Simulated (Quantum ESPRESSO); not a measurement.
## VSe: cost and accuracy of cutoff, mesh and threshold together

Wanted: the cheapest choice of cutoff, mesh and threshold together that holds the magnetic results of VSe.

Program: Quantum ESPRESSO 7.5. Level of theory: PBE; plane waves with GBRV 1.5 PBE potentials, no spin-orbit coupling (settings of the first rung). Results are calculated unless marked as measured.

This is a report of a sequence of runs, with most program output left out.

The database entry behind the starting cell is an old determination (1939), so it need not match the best structure at ambient conditions.

### Step 1. The starting structure

It takes space group P6_3/mmc (No. 194, hexagonal). Conventional cell: a = 3.582 Å, b = 3.582 Å, c = 5.992 Å, α = 90.00°, β = 90.00°, γ = 120.00°. Nearest to V lie 6 Se at 2.55 Å. Nearest to Se lie 6 V at 2.55 Å. Farther neighbours and most contacts between anions are not listed.

The cell comes from the Crystallography Open Database.

### Step 2. Rung 1, start ferro ++

Input file pw.in:

```
&CONTROL
  calculation = 'scf'
  prefix = 'pwscf'
  outdir = './tmp'
  pseudo_dir = './pseudo'
  disk_io = 'nowf'
/
&SYSTEM
  ibrav = 0
  nat = 4
  ntyp = 2
  ecutwfc = 22
  ecutrho = 154
  nbnd = 29
  occupations = 'smearing'
  smearing = 'fd'
  degauss = 0.00367493
  nspin = 2
  starting_magnetization(1) = 0.1538
  starting_magnetization(2) = 0
/
&ELECTRONS
  conv_thr = 4d-06
  electron_maxstep = 150
  mixing_beta = 0.3
/
ATOMIC_SPECIES
V      50.9415 v_pbe_v1.4.uspp.F.UPF
Se     78.9710 se_pbe_v1.uspp.F.UPF
CELL_PARAMETERS angstrom
   3.5820000000    0.0000000000    0.0000000000
  -1.7910000000    3.1021029964    0.0000000000
   0.0000000000    0.0000000000    5.9920000000
ATOMIC_POSITIONS crystal
V       0.0000000000    0.0000000000    0.0000000000
V       0.0000000000    0.0000000000    0.5000000000
Se      0.3333333333    0.6666666667    0.2500000000
Se      0.6666666667    0.3333333333    0.7500000000
K_POINTS automatic
4 4 2 0 0 0
```

Started as:

```sh
OMP_NUM_THREADS=1 mpirun -n 2 pw.x -nk 2 -in pw.in > pw.out
```

Elapsed: 7.2 s, on 2 MPI ranks of Arm Neoverse V1, shared host; peak memory 0.16 GiB; 14 s of CPU time.

Spin moment in the atom's sphere by atom:

| atom | spin moment in the atom's sphere (μB) |
| --- | --- |
| V1 | 1.93 |
| V2 | 1.93 |
| Se3 | -0.04 |
| Se4 | -0.04 |

Read from the output:

```
magnetization : 4.555 μB
final state   : ferromagnetic
```

### Step 3. Rung 1, start antiferro +-

pw.in: that of step 2 with these lines changed.

```diff
@@ -10,6 +10,6 @@
   nat = 4
-  ntyp = 2
+  ntyp = 3
   ecutwfc = 22
   ecutrho = 154
-  nbnd = 29
+  nbnd = 27
   occupations = 'smearing'
@@ -19,3 +19,4 @@
   starting_magnetization(1) = 0.1538
-  starting_magnetization(2) = 0
+  starting_magnetization(2) = -0.1538
+  starting_magnetization(3) = 0
 /
@@ -27,3 +28,4 @@
 ATOMIC_SPECIES
-V      50.9415 v_pbe_v1.4.uspp.F.UPF
+V1     50.9415 v_pbe_v1.4.uspp.F.UPF
+V2     50.9415 v_pbe_v1.4.uspp.F.UPF
 Se     78.9710 se_pbe_v1.uspp.F.UPF
@@ -34,4 +36,4 @@
 ATOMIC_POSITIONS crystal
-V       0.0000000000    0.0000000000    0.0000000000
-V       0.0000000000    0.0000000000    0.5000000000
+V1      0.0000000000    0.0000000000    0.0000000000
+V2      0.0000000000    0.0000000000    0.5000000000
 Se      0.3333333333    0.6666666667    0.2500000000
```

Elapsed: 6.1 s, on 2 MPI ranks; peak memory 0.16 GiB; 12 s of CPU time.

Spin moment in the atom's sphere by atom:

| atom | spin moment in the atom's sphere (μB) |
| --- | --- |
| V1 | 1.73 |
| V2 | -1.73 |
| Se3 | 0.00 |
| Se4 | 0.00 |

Numbers from this step:

```yaml
magnetization: 0 μB
final_state: antiferromagnetic
```

### Step 4. Rung 2, start ferro ++

Input file pw.in:

```
&CONTROL
  calculation = 'scf'
  prefix = 'pwscf'
  outdir = './tmp'
  pseudo_dir = './pseudo'
  disk_io = 'nowf'
/
&SYSTEM
  ibrav = 0
  nat = 4
  ntyp = 2
  ecutwfc = 30
  ecutrho = 210
  nbnd = 29
  occupations = 'smearing'
  smearing = 'fd'
  degauss = 0.00367493
  nspin = 2
  starting_magnetization(1) = 0.1538
  starting_magnetization(2) = 0
/
&ELECTRONS
  conv_thr = 4d-07
  electron_maxstep = 150
  mixing_beta = 0.3
/
ATOMIC_SPECIES
V      50.9415 v_pbe_v1.4.uspp.F.UPF
Se     78.9710 se_pbe_v1.uspp.F.UPF
CELL_PARAMETERS angstrom
   3.5820000000    0.0000000000    0.0000000000
  -1.7910000000    3.1021029964    0.0000000000
   0.0000000000    0.0000000000    5.9920000000
ATOMIC_POSITIONS crystal
V       0.0000000000    0.0000000000    0.0000000000
V       0.0000000000    0.0000000000    0.5000000000
Se      0.3333333333    0.6666666667    0.2500000000
Se      0.6666666667    0.3333333333    0.7500000000
K_POINTS automatic
4 4 2 0 0 0
```

It took 8.7 s on 2 MPI ranks; peak memory 0.2 GiB; 17 s of CPU time.

Numbers from this step:

* magnetization: 3.885 μB
* final state: ferromagnetic
* largest moment: 1.675 μB

### Step 5. Rung 2, start antiferro +-

pw.in: that of step 4 with these lines changed.

```diff
@@ -10,6 +10,6 @@
   nat = 4
-  ntyp = 2
+  ntyp = 3
   ecutwfc = 30
   ecutrho = 210
-  nbnd = 29
+  nbnd = 27
   occupations = 'smearing'
@@ -19,3 +19,4 @@
   starting_magnetization(1) = 0.1538
-  starting_magnetization(2) = 0
+  starting_magnetization(2) = -0.1538
+  starting_magnetization(3) = 0
 /
@@ -27,3 +28,4 @@
 ATOMIC_SPECIES
-V      50.9415 v_pbe_v1.4.uspp.F.UPF
+V1     50.9415 v_pbe_v1.4.uspp.F.UPF
+V2     50.9415 v_pbe_v1.4.uspp.F.UPF
 Se     78.9710 se_pbe_v1.uspp.F.UPF
@@ -34,4 +36,4 @@
 ATOMIC_POSITIONS crystal
-V       0.0000000000    0.0000000000    0.0000000000
-V       0.0000000000    0.0000000000    0.5000000000
+V1      0.0000000000    0.0000000000    0.0000000000
+V2      0.0000000000    0.0000000000    0.5000000000
 Se      0.3333333333    0.6666666667    0.2500000000
```

Wall time 9.8 s (2 MPI ranks); peak memory 0.2 GiB.

Numbers from this step:

| Quantity | Value |
| --- | --- |
| magnetization | 0 μB |
| final state | antiferromagnetic |
| largest moment | 1.655 μB |

### Step 6. Rung 3, start ferro ++

Input file pw.in:

```
&CONTROL
  calculation = 'scf'
  prefix = 'pwscf'
  outdir = './tmp'
  pseudo_dir = './pseudo'
  disk_io = 'nowf'
/
&SYSTEM
  ibrav = 0
  nat = 4
  ntyp = 2
  ecutwfc = 40
  ecutrho = 280
  nbnd = 29
  occupations = 'smearing'
  smearing = 'fd'
  degauss = 0.00367493
  nspin = 2
  starting_magnetization(1) = 0.1538
  starting_magnetization(2) = 0
/
&ELECTRONS
  conv_thr = 8d-09
  electron_maxstep = 150
  mixing_beta = 0.3
/
ATOMIC_SPECIES
V      50.9415 v_pbe_v1.4.uspp.F.UPF
Se     78.9710 se_pbe_v1.uspp.F.UPF
CELL_PARAMETERS angstrom
   3.5820000000    0.0000000000    0.0000000000
  -1.7910000000    3.1021029964    0.0000000000
   0.0000000000    0.0000000000    5.9920000000
ATOMIC_POSITIONS crystal
V       0.0000000000    0.0000000000    0.0000000000
V       0.0000000000    0.0000000000    0.5000000000
Se      0.3333333333    0.6666666667    0.2500000000
Se      0.6666666667    0.3333333333    0.7500000000
K_POINTS automatic
8 8 4 0 0 0
```

Run time: 46 s. Hardware: 2 MPI ranks; peak memory 0.3 GiB; 93 s of CPU time.

Numbers from this step:

* magnetization: 4.046 μB
* final state: ferromagnetic
* largest moment: 1.733 μB

### Step 7. Rung 3, start antiferro +-

pw.in: that of step 6 with these lines changed.

```diff
@@ -10,6 +10,6 @@
   nat = 4
-  ntyp = 2
+  ntyp = 3
   ecutwfc = 40
   ecutrho = 280
-  nbnd = 29
+  nbnd = 27
   occupations = 'smearing'
@@ -19,3 +19,4 @@
   starting_magnetization(1) = 0.1538
-  starting_magnetization(2) = 0
+  starting_magnetization(2) = -0.1538
+  starting_magnetization(3) = 0
 /
@@ -27,3 +28,4 @@
 ATOMIC_SPECIES
-V      50.9415 v_pbe_v1.4.uspp.F.UPF
+V1     50.9415 v_pbe_v1.4.uspp.F.UPF
+V2     50.9415 v_pbe_v1.4.uspp.F.UPF
 Se     78.9710 se_pbe_v1.uspp.F.UPF
@@ -34,4 +36,4 @@
 ATOMIC_POSITIONS crystal
-V       0.0000000000    0.0000000000    0.0000000000
-V       0.0000000000    0.0000000000    0.5000000000
+V1      0.0000000000    0.0000000000    0.0000000000
+V2      0.0000000000    0.0000000000    0.5000000000
 Se      0.3333333333    0.6666666667    0.2500000000
```

Run time: 62 s. Hardware: 2 MPI ranks; peak memory 0.28 GiB.

Read from the output:

```
magnetization  : 0 μB
final state    : antiferromagnetic
largest moment : 1.723 μB
```

### Step 8. Rung 4, start ferro ++

Input file pw.in:

```
&CONTROL
  calculation = 'scf'
  prefix = 'pwscf'
  outdir = './tmp'
  pseudo_dir = './pseudo'
  disk_io = 'nowf'
/
&SYSTEM
  ibrav = 0
  nat = 4
  ntyp = 2
  ecutwfc = 52
  ecutrho = 364
  nbnd = 29
  occupations = 'smearing'
  smearing = 'fd'
  degauss = 0.00367493
  nspin = 2
  starting_magnetization(1) = 0.1538
  starting_magnetization(2) = 0
/
&ELECTRONS
  conv_thr = 4d-10
  electron_maxstep = 150
  mixing_beta = 0.3
/
ATOMIC_SPECIES
V      50.9415 v_pbe_v1.4.uspp.F.UPF
Se     78.9710 se_pbe_v1.uspp.F.UPF
CELL_PARAMETERS angstrom
   3.5820000000    0.0000000000    0.0000000000
  -1.7910000000    3.1021029964    0.0000000000
   0.0000000000    0.0000000000    5.9920000000
ATOMIC_POSITIONS crystal
V       0.0000000000    0.0000000000    0.0000000000
V       0.0000000000    0.0000000000    0.5000000000
Se      0.3333333333    0.6666666667    0.2500000000
Se      0.6666666667    0.3333333333    0.7500000000
K_POINTS automatic
10 10 6 0 0 0
```

The job ended after 1.9 min (2 MPI ranks; peak memory 0.46 GiB; 3.8 min of CPU time).

Numbers from this step:

```yaml
magnetization: 4.132 μB
final_state: ferromagnetic
largest_moment: 1.766 μB
```

### Step 9. Rung 4, start antiferro +-

pw.in: that of step 8 with these lines changed.

```diff
@@ -10,6 +10,6 @@
   nat = 4
-  ntyp = 2
+  ntyp = 3
   ecutwfc = 52
   ecutrho = 364
-  nbnd = 29
+  nbnd = 27
   occupations = 'smearing'
@@ -19,3 +19,4 @@
   starting_magnetization(1) = 0.1538
-  starting_magnetization(2) = 0
+  starting_magnetization(2) = -0.1538
+  starting_magnetization(3) = 0
 /
@@ -27,3 +28,4 @@
 ATOMIC_SPECIES
-V      50.9415 v_pbe_v1.4.uspp.F.UPF
+V1     50.9415 v_pbe_v1.4.uspp.F.UPF
+V2     50.9415 v_pbe_v1.4.uspp.F.UPF
 Se     78.9710 se_pbe_v1.uspp.F.UPF
@@ -34,4 +36,4 @@
 ATOMIC_POSITIONS crystal
-V       0.0000000000    0.0000000000    0.0000000000
-V       0.0000000000    0.0000000000    0.5000000000
+V1      0.0000000000    0.0000000000    0.0000000000
+V2      0.0000000000    0.0000000000    0.5000000000
 Se      0.3333333333    0.6666666667    0.2500000000
```

Elapsed: 2.8 min, on 2 MPI ranks; peak memory 0.49 GiB; 5.6 min of CPU time.

Read from the output:

| Quantity | Value |
| --- | --- |
| magnetization | 0 μB |
| final state | antiferromagnetic |
| largest moment | 1.721 μB |

### Step 10. Side by side

Ladder, by row:

| rung | cutoff (eV) | mesh | state from the first start | state from the second start | second less first (meV a seeded atom) | moment, first (μB) | moment, second (μB) | CPU time (s) |
| --- | --- | --- | --- | --- | --- | --- | --- | --- |
| 1 | 299 | 4x4x2 | ferromagnetic | antiferromagnetic | 16.22 | 1.935 | 1.727 | 26.54 |
| 2 | 408 | 4x4x2 | ferromagnetic | antiferromagnetic | 6.449 | 1.675 | 1.655 | 36.76 |
| 3 | 544 | 8x8x4 | ferromagnetic | antiferromagnetic | 19.57 | 1.733 | 1.723 | 217 |
| 4 | 707 | 10x10x6 | ferromagnetic | antiferromagnetic | 14.57 | 1.766 | 1.721 | 565.4 |

### Step 11. Outcome

```yaml
range_of_the_largest_moment_first_start: 1.68 to 1.93 μB; second start 1.66 to 1.73 μB
range_of_cpu_time: 27 s to 9.4 min
range_of_the_energy_difference: 6.45 to 19.6 meV a seeded atom
```

**Reading.** Only the last rung can serve as the reference, and the rung before it still differs from it in state, moments or energy, so convergence is not shown.

[Logs and program files are shortened in this print: banners, set-up blocks, solver, clock and traceback lines can be left out without a mark of their own.]

[Logs are printed without paths, hosts, clocks, repeated set-up lines and the standing remarks that a program may print on its own settings, such as how far it seeks lower states.]

[Hosts, paths, dates, database ids (printed as entryN), source tags and the programs' standing remarks are cut or masked in the printed files.]

[Where a cell is said to come from a database of computed structures, the database is the Materials Project.]
